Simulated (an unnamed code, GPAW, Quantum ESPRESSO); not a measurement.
# Bands by layer and vacuum level of monolayer YCl, part 4 of 7

How far below the vacuum do the levels of monolayer YCl lie, and where along the normal do they sit?

unnamed code, Quantum ESPRESSO 7.5 and GPAW 26.7.0; DFT, PBEsol, plane-wave PAW, default files, scalar-relativistic (the session's first sound run).

So far, work function, upper face (eV): step 3 (relaxing the atoms, PBEsol) 4.63; step 4 (bands by layer, PBEsol) 4.61; step 6 (Quantum ESPRESSO: planar potential) 4.61.

### 7. Projected DOS and spectra

Level of this step: DFT, PBEsol, plane waves, ultrasoft GBRV pseudopotentials, scalar-relativistic (Quantum ESPRESSO).

projwfc.x splits the states by atom and shell, which the spectra need, since each shell has its own cross section.

File projwfc.in:

```
&projwfc
  prefix = 'pes'
  outdir = './tmp'
  filpdos = 'pes'
  ngauss = 0
  degauss = 0.00882
  DeltaE = 0.05
  Emin = -29.33
  Emax = 12.67
/
```

Command:

```sh
> OMP_NUM_THREADS=1 mpirun -n 4 projwfc.x -in projwfc.in > projwfc.out
```

Log:

```text
[banner, memory and clock lines left out]
Program PROJWFC v.7.5 starts

          URL

     ./tmp/pes.save/

     IMPORTANT: XC functional enforced from input :
     Exchange-correlation= PBESOL
                           (   1   4  10   8   0   0   0)
     Any further DFT definition will be discarded
     Please, verify this is what you really want

     negative rho (up, down):  2.906E-02 0.000E+00

     Gaussian broadening (read from input): ngauss,degauss=   0    0.008820

     Calling projwave ....
     one sub-group per band group will be used

     linear algebra parallelized on   4 procs

  Problem Sizes
  natomwfc =           34
  nx       =           17
  nbnd     =           26
  nkstot   =           19
  npwx     =         1905
  nkb      =           72

     Atomic states used for projection
     (read from pseudopotential files):

     state #   1: atom   1 (Cl ), wfc  1 (l=0 m= 1)
     state #   2: atom   1 (Cl ), wfc  2 (l=1 m= 1)
     state #   3: atom   1 (Cl ), wfc  2 (l=1 m= 2)
     state #   4: atom   1 (Cl ), wfc  2 (l=1 m= 3)
     state #   5: atom   2 (Y  ), wfc  1 (l=0 m= 1)
     state #   6: atom   2 (Y  ), wfc  2 (l=1 m= 1)
     state #   7: atom   2 (Y  ), wfc  2 (l=1 m= 2)
     state #   8: atom   2 (Y  ), wfc  2 (l=1 m= 3)
     state #   9: atom   2 (Y  ), wfc  3 (l=2 m= 1)
     state #  10: atom   2 (Y  ), wfc  3 (l=2 m= 2)
     state #  11: atom   2 (Y  ), wfc  3 (l=2 m= 3)
     state #  12: atom   2 (Y  ), wfc  3 (l=2 m= 4)
     state #  13: atom   2 (Y  ), wfc  3 (l=2 m= 5)
     state #  14: atom   2 (Y  ), wfc  4 (l=0 m= 1)
     state #  15: atom   2 (Y  ), wfc  5 (l=1 m= 1)
     state #  16: atom   2 (Y  ), wfc  5 (l=1 m= 2)
     state #  17: atom   2 (Y  ), wfc  5 (l=1 m= 3)
     state #  18: atom   3 (Y  ), wfc  1 (l=0 m= 1)
     state #  19: atom   3 (Y  ), wfc  2 (l=1 m= 1)
     state #  20: atom   3 (Y  ), wfc  2 (l=1 m= 2)
     state #  21: atom   3 (Y  ), wfc  2 (l=1 m= 3)
     state #  22: atom   3 (Y  ), wfc  3 (l=2 m= 1)
     state #  23: atom   3 (Y  ), wfc  3 (l=2 m= 2)
     state #  24: atom   3 (Y  ), wfc  3 (l=2 m= 3)
     state #  25: atom   3 (Y  ), wfc  3 (l=2 m= 4)
     state #  26: atom   3 (Y  ), wfc  3 (l=2 m= 5)
     state #  27: atom   3 (Y  ), wfc  4 (l=0 m= 1)
     state #  28: atom   3 (Y  ), wfc  5 (l=1 m= 1)
     state #  29: atom   3 (Y  ), wfc  5 (l=1 m= 2)
     state #  30: atom   3 (Y  ), wfc  5 (l=1 m= 3)
     state #  31: atom   4 (Cl ), wfc  1 (l=0 m= 1)
     state #  32: atom   4 (Cl ), wfc  2 (l=1 m= 1)
     state #  33: atom   4 (Cl ), wfc  2 (l=1 m= 2)
     state #  34: atom   4 (Cl ), wfc  2 (l=1 m= 3)

 k =   0.0000000000  0.0000000000  0.0000000000
==== e(   1) =   -42.06341 eV ====
     psi = 0.471*[#   5]+0.471*[#  18]+0.015*[#  14]+0.015*[#  27]+0.012*[#  15]
          +0.012*[#  28]
    |psi|^2 = 1.000
==== e(   2) =   -42.02428 eV ====
     psi = 0.460*[#   5]+0.460*[#  18]+0.027*[#  15]+0.027*[#  28]+0.009*[#   9]
          +0.009*[#  22]+0.002*[#  14]+0.002*[#  27]+0.002*[#   2]+0.002*[#  32]

    |psi|^2 = 1.000
==== e(   3) =   -22.28184 eV ====
     psi = 0.477*[#   6]+0.477*[#  19]+0.015*[#  15]+0.015*[#  28]+0.006*[#   1]
          +0.006*[#  31]+0.002*[#   2]+0.002*[#  32]
    |psi|^2 = 1.000
==== e(   4) =   -21.99493 eV ====
     psi = 0.482*[#   6]+0.482*[#  19]+0.009*[#  14]+0.009*[#  27]+0.007*[#   1]
          +0.007*[#  31]+0.001*[#   2]+0.001*[#  32]
    |psi|^2 = 1.000
==== e(   5) =   -21.95950 eV ====
     psi = 0.245*[#   7]+0.245*[#   8]+0.245*[#  20]+0.245*[#  21]+0.004*[#  16]
          +0.004*[#  17]+0.004*[#  29]+0.004*[#  30]
    |psi|^2 = 1.000
==== e(   6) =   -21.95950 eV ====
     psi = 0.245*[#   7]+0.245*[#   8]+0.245*[#  20]+0.245*[#  21]+0.004*[#  16]
          +0.004*[#  17]+0.004*[#  29]+0.004*[#  30]
    |psi|^2 = 1.000
==== e(   7) =   -21.90681 eV ====
     psi = 0.244*[#   7]+0.244*[#   8]+0.244*[#  20]+0.244*[#  21]+0.005*[#  16]
          +0.005*[#  17]+0.005*[#  29]+0.005*[#  30]
    |psi|^2 = 1.000
==== e(   8) =   -21.90681 eV ====
     psi = 0.244*[#   7]+0.244*[#   8]+0.244*[#  20]+0.244*[#  21]+0.005*[#  16]
          +0.005*[#  17]+0.005*[#  29]+0.005*[#  30]
    |psi|^2 = 1.000
==== e(   9) =   -15.79587 eV ====
     psi = 0.382*[#   1]+0.382*[#  31]+0.071*[#  14]+0.071*[#  27]+0.034*[#  15]
          +0.034*[#  28]+0.010*[#   6]+0.010*[#  19]+0.001*[#   5]+0.001*[#  18]

    |psi|^2 = 1.000
==== e(  10) =   -15.77299 eV ====
     psi = 0.371*[#   1]+0.371*[#  31]+0.081*[#  15]+0.081*[#  28]+0.032*[#  14]
          +0.032*[#  27]+0.012*[#   6]+0.012*[#  19]+0.003*[#   5]+0.003*[#  18]

    |psi|^2 = 1.000
==== e(  11) =    -4.85899 eV ====
     psi = 0.332*[#   2]+0.332*[#  32]+0.076*[#  14]+0.076*[#  27]+0.042*[#  15]
          +0.042*[#  28]+0.030*[#   9]+0.030*[#  22]+0.012*[#   5]+0.012*[#  18]
          +0.007*[#   1]+0.007*[#  31]
    |psi|^2 = 0.997
==== e(  12) =    -4.63088 eV ====
     psi = 0.389*[#   2]+0.389*[#  32]+0.071*[#   9]+0.071*[#  22]+0.026*[#  14]
          +0.026*[#  27]+0.006*[#   1]+0.006*[#  31]+0.004*[#   5]+0.004*[#  18]
          +0.002*[#   6]+0.002*[#  19]
    |psi|^2 = 0.997
==== e(  13) =    -3.53163 eV ====
     psi = 0.221*[#   3]+0.221*[#   4]+0.221*[#  33]+0.221*[#  34]+0.018*[#  12]
          +0.018*[#  13]+0.018*[#  25]+0.018*[#  26]+0.009*[#  10]+0.009*[#  11]
          +0.009*[#  23]+0.009*[#  24]
    |psi|^2 = 0.997
==== e(  14) =    -3.53163 eV ====
     psi = 0.221*[#   3]+0.221*[#   4]+0.221*[#  33]+0.221*[#  34]+0.018*[#  12]
          +0.018*[#  13]+0.018*[#  25]+0.018*[#  26]+0.009*[#  10]+0.009*[#  11]
          +0.009*[#  23]+0.009*[#  24]
    |psi|^2 = 0.997
==== e(  15) =    -3.50381 eV ====
     psi = 0.224*[#   3]+0.224*[#   4]+0.224*[#  33]+0.224*[#  34]+0.017*[#  12]
          +0.017*[#  13]+0.017*[#  25]+0.017*[#  26]+0.007*[#  10]+0.007*[#  11]
          +0.007*[#  23]+0.007*[#  24]
    |psi|^2 = 0.996
==== e(  16) =    -3.50381 eV ====
     psi = 0.224*[#   3]+0.224*[#   4]+0.224*[#  33]+0.224*[#  34]+0.017*[#  12]
          +0.017*[#  13]+0.017*[#  25]+0.017*[#  26]+0.007*[#  10]+0.007*[#  11]
          +0.007*[#  23]+0.007*[#  24]
    |psi|^2 = 0.996
[...]
+0.085*[#  28]+0.013*[#   5]+0.013*[#  18]+0.010*[#   1]+0.010*[#  31]
          +0.009*[#   6]+0.009*[#  19]+0.002*[#   9]+0.002*[#  22]
[...]
+0.035*[#  27]+0.022*[#  15]+0.022*[#  28]+0.012*[#   1]+0.012*[#  31]
          +0.007*[#   5]+0.007*[#  18]
[...]
+0.043*[#  11]+0.043*[#  23]+0.043*[#  24]+0.008*[#   3]+0.008*[#   4]
          +0.008*[#  33]+0.008*[#  34]
[...]
+0.043*[#  11]+0.043*[#  23]+0.043*[#  24]+0.008*[#   3]+0.008*[#   4]
[...]
+0.002*[#  33]+0.002*[#  34]
[...]
k =   0.0000000000  0.0962250449  0.0000000000
[...]
+0.002*[#  29]+0.002*[#  30]+0.002*[#   2]+0.002*[#  32]
[...]
+0.006*[#  31]+0.002*[#   2]+0.002*[#  32]
[...]
+0.001*[#   2]+0.001*[#  32]
[...]
+0.004*[#  17]+0.004*[#  29]+0.004*[#  30]
[...]
+0.002*[#  14]+0.002*[#  27]+0.002*[#   1]+0.002*[#  31]
[...]
+0.003*[#  14]+0.003*[#  27]
[...]
+0.005*[#  17]+0.005*[#  29]+0.005*[#  30]
[...]
+0.004*[#  29]+0.004*[#  30]+0.001*[#   5]+0.001*[#  18]
[...]
+0.002*[#  16]+0.002*[#  17]+0.002*[#  29]+0.002*[#  30]
[...]
+0.003*[#  30]
[...]
+0.001*[#  30]
[...]
+0.004*[#  28]+0.002*[#   1]+0.002*[#  31]
[...]
+0.001*[#  30]
[...]
+0.008*[#  23]+0.008*[#  24]
[...]
+0.002*[#  22]
[...]
+0.001*[#  11]+0.001*[#  23]+0.001*[#  24]
[...]
+0.001*[#  27]
[...]
+0.005*[#  33]+0.005*[#  34]
[...]
+0.001*[#  10]+0.001*[#  11]+0.001*[#  23]+0.001*[#  24]
[...]
+0.006*[#   9]+0.006*[#  22]
[...]
+0.001*[#  30]
[...]
+0.001*[#  18]
[...]
+0.001*[#  18]
[...]
k =   0.0000000000  0.1924500897  0.0000000000
[...]
+0.021*[#  30]+0.009*[#  15]+0.009*[#  28]
[...]
+0.005*[#   9]+0.005*[#  22]+0.001*[#   2]+0.001*[#  32]
[...]
+0.001*[#  24]
[...]
+0.002*[#  15]+0.002*[#  28]+0.001*[#   2]+0.001*[#  32]
[...]
+0.005*[#  17]+0.005*[#  29]+0.005*[#  30]
[...]
+0.002*[#  31]+0.001*[#  15]+0.001*[#  28]
[...]
+0.005*[#  17]+0.005*[#  29]+0.005*[#  30]
[...]
+0.001*[#  30]
[...]
+0.002*[#  30]
[...]
+0.001*[#  30]
[...]
+0.010*[#   6]+0.010*[#  19]+0.005*[#   1]+0.005*[#  31]
[...]
+0.002*[#  30]
[...]
k =   0.0000000000  0.2886751346  0.0000000000
[...]
k =   0.0000000000  0.3849001794  0.0000000000
[...]
+0.002*[#  12]+0.002*[#  13]+0.002*[#  25]+0.002*[#  26]
[...]
+0.001*[#  12]+0.001*[#  13]+0.001*[#  25]+0.001*[#  26]
[...]
+0.003*[#  29]+0.003*[#  30]+0.002*[#  15]+0.002*[#  28]
[...]
+0.002*[#   1]+0.002*[#   9]+0.002*[#  22]+0.002*[#  31]
[...]
k =   0.0000000000  0.4811252243  0.0000000000
[...]
+0.003*[#  25]+0.003*[#  26]+0.002*[#  15]+0.002*[#  28]
[...]
+0.002*[#  12]+0.002*[#  13]+0.002*[#  25]+0.002*[#  26]
[...]
+0.001*[#  33]+0.001*[#  34]+0.001*[#   1]+0.001*[#  31]
[...]
k =   0.0000000000 -0.5773502691  0.0000000000
[...]
k =   0.0833333333  0.1443375673  0.0000000000
[...]
k =   0.0833333333  0.2405626121  0.0000000000
[...]
k =   0.0833333333  0.3367876570  0.0000000000
[...]
+0.007*[#  28]
[...]
+0.002*[#  34]
[...]
[... cut ...]
[...]
k =   0.0833333333  0.4330127018  0.0000000000
[...]
+0.001*[#  12]+0.001*[#  13]+0.001*[#  25]+0.001*[#  26]
[...]
+0.001*[#   3]+0.001*[#   4]+0.001*[#  33]+0.001*[#  34]
[...]
+0.004*[#  20]+0.004*[#  21]+0.002*[#   6]+0.002*[#  19]
[...]
+0.004*[#  20]+0.004*[#  21]+0.002*[#   6]+0.002*[#  19]
[...]
+0.002*[#  33]+0.002*[#  34]
[...]
+0.002*[#   8]+0.002*[#  20]+0.002*[#  21]
[...]
+0.001*[#  15]+0.001*[#  28]
[...]
+0.003*[#   9]+0.003*[#  22]
[...]
+0.002*[#   8]+0.002*[#  20]+0.002*[#  21]
[...]
+0.004*[#   2]+0.004*[#  32]+0.002*[#  15]+0.002*[#  28]
[...]
+0.001*[#  28]
[...]
+0.004*[#  28]
[...]
+0.002*[#  27]
[...]
+0.001*[#   2]+0.001*[#  32]
[...]
+0.004*[#  34]+0.002*[#   5]+0.002*[#  18]
[...]
k =   0.0833333333  0.5292377467  0.0000000000
[...]
+0.001*[#  24]+0.001*[#   9]+0.001*[#  22]
[...]
+0.001*[#  11]+0.001*[#  23]+0.001*[#  24]
[...]
+0.001*[#  28]
[...]
+0.001*[#  28]
[...]
+0.001*[#   3]+0.001*[#   4]+0.001*[#  33]+0.001*[#  34]
[...]
+0.001*[#   3]+0.001*[#   4]+0.001*[#  33]+0.001*[#  34]
[...]
+0.001*[#  30]+0.001*[#   1]+0.001*[#  31]
[...]
+0.004*[#  14]+0.004*[#  27]
[...]
+0.003*[#  14]+0.003*[#  27]+0.001*[#   6]+0.001*[#  19]
[...]
+0.002*[#  19]+0.001*[#   2]+0.001*[#  32]
[...]
+0.001*[#  18]
    |psi|^2 = 0.996
==== e(  13) =    -4.14076 eV ====
     psi = 0.421*[#   2]+0.421*[#  32]+0.017*[#  12]+0.017*[#  13]+0.017*[#  25]
[...]
|psi|^2 = 0.997
==== e(  14) =    -4.12978 eV ====
     psi = 0.426*[#   2]+0.426*[#  32]+0.016*[#  12]+0.016*[#  13]+0.016*[#  25]
[...]
+0.002*[#  34]+0.001*[#  14]+0.001*[#  27]
    |psi|^2 = 0.997
==== e(  15) =    -3.88253 eV ====
     psi = 0.218*[#   3]+0.218*[#   4]+0.218*[#  33]+0.218*[#  34]+0.020*[#  10]
[...]
+0.001*[#  15]+0.001*[#  28]
    |psi|^2 = 0.998
==== e(  16) =    -3.87598 eV ====
     psi = 0.221*[#   3]+0.221*[#   4]+0.221*[#  33]+0.221*[#  34]+0.021*[#  10]
[...]
|psi|^2 = 0.998
==== e(  17) =     0.08754 eV ====
     psi = 0.108*[#  10]+0.108*[#  11]+0.108*[#  23]+0.108*[#  24]+0.048*[#  12]
[...]
+0.002*[#   6]+0.002*[#  19]
    |psi|^2 = 0.994
==== e(  18) =     0.50356 eV ====
     psi = 0.115*[#  12]+0.115*[#  13]+0.115*[#  25]+0.115*[#  26]+0.047*[#   9]
[...]
+0.002*[#  20]+0.002*[#  21]
    |psi|^2 = 0.989
==== e(  19) =     0.66322 eV ====
     psi = 0.131*[#   9]+0.131*[#  22]+0.073*[#  12]+0.073*[#  13]+0.073*[#  25]
          +0.073*[#  26]+0.056*[#  16]+0.056*[#  17]+0.056*[#  29]+0.056*[#  30]
          +0.033*[#  10]+0.033*[#  11]+0.033*[#  23]+0.033*[#  24]+0.013*[#  15]
          +0.013*[#  28]+0.008*[#   2]+0.008*[#  32]+0.006*[#  14]+0.006*[#  27]
          +0.004*[#   7]+0.004*[#   8]+0.004*[#  20]+0.004*[#  21]+0.002*[#   3]
          +0.002*[#   4]+0.002*[#  33]+0.002*[#  34]+0.001*[#   6]+0.001*[#  19]

    |psi|^2 = 0.993
==== e(  20) =     1.96353 eV ====
     psi = 0.187*[#   9]+0.187*[#  22]+0.082*[#  10]+0.082*[#  11]+0.082*[#  23]
          +0.082*[#  24]+0.055*[#  12]+0.055*[#  13]+0.055*[#  25]+0.055*[#  26]
          +0.006*[#  14]+0.006*[#  27]+0.004*[#   3]+0.004*[#   4]+0.004*[#  33]
          +0.004*[#  34]+0.003*[#   1]+0.003*[#  31]+0.003*[#   2]+0.003*[#  32]
```

This step gave:

| Quantity | Value |
| --- | --- |
| share of occupied states in no projected shell | 0.002 of the occupied states in the window |
| DOS at the Fermi level | 9.890 states/eV/cell |

(Part 4 of 7 ends here.)

[Logs are printed without paths, hosts, clocks, repeated set-up lines and the standing remarks that a program may print on its own settings, such as how far it seeks lower states.]

[Hosts, paths, dates, database ids (printed as entryN), source tags and the programs' standing remarks are cut or masked in the printed files.]

[Maps of the electrostatic potential energy from the unnamed code leave out the sawtooth potential of an applied field or a dipole correction, so their vacuum need not be flat; work functions include it.]
